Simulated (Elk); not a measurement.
## Which kernel shows the exciton? All-electron spectra of CdF2 (Fm-3m)

Wanted: ε₂ and ε(0) of CdF2 (Fm-3m) at five levels, with cost.

Calculated with Elk 11.2.3 (patched build); PBE with a scissors shift, linear response and BSE, all-electron APW+lo.

This is a report of a sequence of runs, with most program output left out.

## (1) The starting structure

Symmetry: Fm-3m, No. 225, cubic system. Conventional cell: a = 5.388 Å, b = 5.388 Å, c = 5.388 Å, α = 90.00°, β = 90.00°, γ = 90.00°. Cd has 8 F at 2.33 Å nearest. Nearest to F lie 4 Cd at 2.33 Å. Farther neighbours and most contacts between anions are not listed.

The cell and positions come from the Crystallography Open Database and are kept as given unless a step says otherwise.

## (2) Ground state

Contents of elk.in:

```
tasks
  0

xctype
  20

rgkmax
  8.5

gmaxvr
  18.0

lmaxapw
  10

lmaxo
  8

nxlo
  2

lorbcnd
  .true.

autolinengy
  .true.

tshift
  .false.

ngridk
  6 6 6

swidth
  0.0005

maxscl
  80

sppath
  './'

avec
  0.0000000000 5.0909221797 5.0909221797
  5.0909221797 -0.0000000000 5.0909221797
  5.0909221797 5.0909221797 -0.0000000000

atoms
  2
  'Cd.in'
  1
  0.0000000000 0.0000000000 0.0000000000
  'F.in'
  2
  0.2500000000 0.2500000000 0.2500000000
  0.7500000000 0.7500000000 0.7500000000
```

On the command line:

```console
$ OMP_NUM_THREADS=8 elk > log
```

Elapsed: 22 s, on 8 threads of Arm Neoverse V1, shared host; peak memory 0.28 GiB; 77 s of CPU time.

Gap 3.11 eV, least direct gap 3.59 eV on this mesh.

## (3) TB09 potential

The TB09 potential is fitted to give wider gaps than a GGA at the cost of a density functional; the difference of the two least direct gaps sets the scissors shift.

elk.in: that of step 2 with these lines changed.

```diff
@@ -4,3 +4,3 @@
 xctype
-  20
+  100 208 12
 
@@ -18,9 +18,3 @@
 
-nxlo
-  2
-
 lorbcnd
-  .true.
-
-autolinengy
   .true.
@@ -37,3 +31,12 @@
 maxscl
-  80
+  35
+
+mixtype
+  3
+
+epspot
+  1.e-5
+
+epsengy
+  1.0
```

On the command line:

```console
$ OMP_NUM_THREADS=8 elk > log
```

It took 76 s on 8 threads; peak memory 0.35 GiB.

Gap 6.82 eV, least direct gap 7.26 eV on this mesh. The potential's own target was not met, but the gap had settled. The shift taken is 3.667 eV.

## (4) Shifted mesh for spectra

Spectra converge faster on a mesh shifted off the symmetry points, so the states are solved again there.

elk.in: that of step 3 with these lines changed.

```diff
@@ -4,3 +4,3 @@
 xctype
-  100 208 12
+  20
 
@@ -18,3 +18,9 @@
 
+nxlo
+  2
+
 lorbcnd
+  .true.
+
+autolinengy
   .true.
@@ -25,3 +31,3 @@
 ngridk
-  6 6 6
+  4 4 4
 
@@ -31,12 +37,9 @@
 maxscl
-  35
+  80
 
-mixtype
-  3
+vkloff
+  0.05 0.15 0.25
 
-epspot
-  1.e-5
-
-epsengy
-  1.0
+nempty
+  10
```

On the command line:

```console
$ OMP_NUM_THREADS=8 elk > log
```

It took 55 s on 8 threads; peak memory 0.3 GiB.

Gap 3.22 eV, least direct gap 3.71 eV on this mesh.

## (5) Independent particles

The simplest spectrum: a sum over transitions, no local fields.

elk.in: that of step 4 with these lines changed.

```diff
@@ -1,3 +1,4 @@
 tasks
-  0
+  120
+  121
 
@@ -33,8 +34,2 @@
 
-swidth
-  0.0005
-
-maxscl
-  80
-
 vkloff
@@ -44,2 +39,20 @@
   10
+
+swidth
+  0.00551
+
+scissor
+  0.13474
+
+gmaxrf
+  2.5
+
+wplot
+  325 100 0
+  0.0 0.5974
+
+optcomp
+  1 1
+  2 2
+  3 3
```

On the command line:

```console
$ OMP_NUM_THREADS=8 elk > log
```

It took 3.4 s on 8 threads; peak memory 0.18 GiB; 14 s of CPU time.

ε(0) = 2.43, tallest peak 2.44 at 13.51 eV.

## (6) RPA with local fields

Local fields come in through the Hartree kernel.

elk.in: that of step 5 with these lines changed.

```diff
@@ -1,4 +1,3 @@
 tasks
-  120
-  121
+  320
 
@@ -47,3 +46,3 @@
 gmaxrf
-  2.5
+  1.5
 
@@ -57,2 +56,5 @@
   3 3
+
+fxctype
+  1
```

On the command line:

```console
$ OMP_NUM_THREADS=8 elk > log
```

Wall time 8.9 s (8 threads); peak memory 0.22 GiB; 39 s of CPU time.

ε(0) = 2.37, tallest peak 2.55 at 13.51 eV.

## (7) Bootstrap kernel

The bootstrap kernel is long-ranged and tied to the screening, and can bind an exciton.

elk.in: that of step 6 with these lines changed.

```diff
@@ -58,3 +58,3 @@
 fxctype
-  1
+  210
```

On the command line:

```console
$ OMP_NUM_THREADS=8 elk > log
```

Wall time 8.9 s (8 threads); peak memory 0.22 GiB.

ε(0) = 2.98, tallest peak 4.51 at 9.20 eV.

## (8) Adiabatic LDA kernel

A local kernel lacks the 1/q² term that binds excitons in a solid.

elk.in: that of step 7 with these lines changed.

```diff
@@ -58,3 +58,3 @@
 fxctype
-  210
+  3
```

On the command line:

```console
$ OMP_NUM_THREADS=8 elk > log
```

Run time: 10 s. Hardware: 8 threads; peak memory 0.22 GiB; 41 s of CPU time.

ε(0) = 2.42, tallest peak 2.59 at 13.51 eV.

## (9) Inverse dielectric matrix

The static inverse dielectric matrix screens the electron-hole attraction in the next steps.

elk.in: that of step 8 with these lines changed.

```diff
@@ -1,3 +1,3 @@
 tasks
-  320
+  180
 
@@ -46,3 +46,3 @@
 gmaxrf
-  1.5
+  2.5
 
@@ -56,5 +56,2 @@
   3 3
-
-fxctype
-  3
```

On the command line:

```console
$ OMP_NUM_THREADS=8 elk > log
```

It took 91 s on 8 threads; peak memory 0.22 GiB.

## (10) BSE

Light makes an electron and a hole together. The Bethe-Salpeter equation adds their screened attraction and their exchange, in a window of bands around the gap.

elk.in: that of step 9 with these lines changed.

```diff
@@ -1,3 +1,5 @@
 tasks
-  180
+  185
+  186
+  187
 
@@ -57,2 +59,8 @@
 
+nvbse
+  4
+
+ncbse
+  4
+
 sppath
```

On the command line:

```console
$ OMP_NUM_THREADS=8 elk > log
```

It took 62 s on 8 threads; peak memory 0.26 GiB.

ε(0) = 1.83, tallest peak 3.91 at 12.00 eV; lowest state 6.166 eV.

The ε₂, BSE has structure finer than the step of the table below, so its rows give means over 0.5 eV, whole bins alone (the curve runs from 0 to 16.2 eV). Peaks (eV: height): 6.70: 1.39, 7.60: 2.82, 12.00: 3.91, 14.56: 1.77.

Broadening 0.15 eV; scissors 3.67 eV from TB09; shifted mesh; transition window only; mean of xx, yy and zz. Limits: finite bands, cutoff and mesh; coarse k mesh; exciton not shown settled in the k mesh. ε₂, BSE against photon energy; means over each step:

```csv
photon energy (eV),"ε₂, BSE"
0.5,0.00138
1.0,0.00281
1.5,0.00438
2.0,0.00616
2.5,0.00827
3.0,0.0109
3.5,0.0143
4.0,0.0192
4.5,0.0265
5.0,0.0394
5.5,0.0692
6.0,0.233
6.5,0.757
7.0,0.809
7.5,2.17
8.0,1.85
8.5,0.920
9.0,0.942
9.5,1.08
10.0,1.15
10.5,1.23
11.0,1.13
11.5,1.13
12.0,2.82
12.5,1.56
13.0,0.760
13.5,0.708
14.0,0.964
14.5,1.62
15.0,1.50
15.5,1.45
```

## (11) BSE, triplet (no exchange term)

elk.in: that of step 10 with these lines changed.

```diff
@@ -65,2 +65,5 @@
 
+hxbse
+  .false.
+
 sppath
```

On the command line:

```console
$ OMP_NUM_THREADS=8 elk > log
```

Run time: 47 s. Hardware: 8 threads; peak memory 0.24 GiB; 4.3 min of CPU time.

The lowest triplet lies at 6.133 eV; without spin-orbit coupling triplets are dark, so no spectrum is read.

## (12) BSE, no direct term

elk.in: that of step 11 with these lines changed.

```diff
@@ -65,3 +65,3 @@
 
-hxbse
+hdbse
   .false.
```

On the command line:

```console
$ OMP_NUM_THREADS=8 elk > log
```

The job ended after 34 s (8 threads; peak memory 0.26 GiB).

ε(0) = 1.66, tallest peak 1.85 at 13.51 eV; lowest state 7.383 eV.

## (13) BSE, fewer transitions

elk.in: that of step 12 with these lines changed.

```diff
@@ -60,9 +60,6 @@
 nvbse
-  4
+  3
 
 ncbse
-  4
-
-hdbse
-  .false.
+  3
```

On the command line:

```console
$ OMP_NUM_THREADS=8 elk > log
```

Elapsed: 53 s, on 8 threads; peak memory 0.24 GiB; 4.9 min of CPU time.

ε(0) = 1.55, tallest peak 3.22 at 12.05 eV; lowest state 6.185 eV.

## (14) BSE, beyond Tamm-Dancoff

elk.in: that of step 13 with these lines changed.

```diff
@@ -60,6 +60,9 @@
 nvbse
-  3
+  4
 
 ncbse
-  3
+  4
+
+bsefull
+  .true.
```

On the command line:

```console
$ OMP_NUM_THREADS=8 elk > log
```

Wall time 3.4 min (8 threads); peak memory 0.31 GiB.

ε(0) = 1.83, tallest peak 3.91 at 12.00 eV; lowest state 6.165 eV.

## (15) BSE, no conduction bands

elk.in: that of step 14 with these lines changed.

```diff
@@ -63,6 +63,3 @@
 ncbse
-  4
-
-bsefull
-  .true.
+  0
```

On the command line:

```console
$ OMP_NUM_THREADS=8 elk > log
```

The job ended after 0.98 s (8 threads; peak memory 0.09 GiB).

The run stopped with an error after 0.98 s.

The program's words: Error(genidxbse): invalid number of valence or conduction transition states : 4 0

The fault put into this input: no conduction bands.

## (16) The spectra together

All on the shifted 4×4×4 mesh, broadened by 0.15 eV. Times are wall times on 8 threads of Arm Neoverse V1, shared host, good to a factor of about two. BSE times leave out the screening step.

```csv
level,ε(0),tallest peak (eV),height,lowest state (eV),binding (eV),time
independent particles,2.43,13.51,2.44,-,-,3.4 s
RPA with local fields,2.37,13.51,2.55,-,-,8.9 s
bootstrap kernel,2.98,9.20,4.51,-,-,8.9 s
adiabatic LDA kernel,2.42,13.51,2.59,-,-,10 s
BSE,1.83,12.00,3.91,6.166,1.210,62 s
"BSE, triplet (no exchange term)",-,-,-,6.133,1.243,47 s
"BSE, no direct term",1.66,13.51,1.85,7.383,-0.007,34 s
"BSE, fewer transitions",1.55,12.05,3.22,6.185,1.191,53 s
"BSE, beyond Tamm-Dancoff",1.83,12.00,3.91,6.165,1.210,3.4 min
```

## (17) Summary of results

| Item | Value |
| --- | --- |
| PBE gap | 3.11 eV |
| TB09 gap | 6.82 eV (loop not fully converged; the shift rests on it) |
| lowest exciton, BSE | 6.17 eV (not settled in the k mesh) |
| kernel nearest to BSE | bootstrap kernel |

What this shows: Judged by the weight under ε₂ up to 1 eV above the direct gap, bootstrap kernel comes nearest to BSE (84 % of it); the others hold 26 % (adiabatic LDA kernel), 26 % (independent particles) and 25 % (RPA with local fields). BSE puts the lowest exciton at 6.17 eV, 1.21 eV under the least direct gap on this mesh; one mesh cell's Coulomb term is 1.27 eV, so the binding is not shown settled. Local fields lower ε(0) from 2.43 to 2.37. BSE gives 1.83 from its narrow window of bands, against 1.66 without the direct term. No kernel puts its tallest peak under the direct gap; smaller peaks under it are not judged by this test. The variant «triplet (no exchange term)» moves the lowest state by −0.033 eV. The variant «no direct term» moves the lowest state by +1.217 eV. The variant «fewer transitions» moves the lowest state by +0.019 eV. The variant «beyond Tamm-Dancoff» moves the lowest state by under 1 meV. The mesh is coarse, so peak shapes are jagged and only trends between levels carry over. The shifted mesh breaks the symmetry, so axes that should agree can differ.

[Paths, hosts, dates, memory and timing lines, banners, echoed tables and standing remarks are left out of the program output.]

[Logs are printed without paths, hosts, clocks, repeated set-up lines and the standing remarks that a program may print on its own settings, such as how far it seeks lower states.]

[Runs of the session that timed out or met a known fault of the program may be left out.]

[Hosts, paths, dates, database ids (printed as entryN), source tags and the programs' standing remarks are cut or masked in the printed files.]
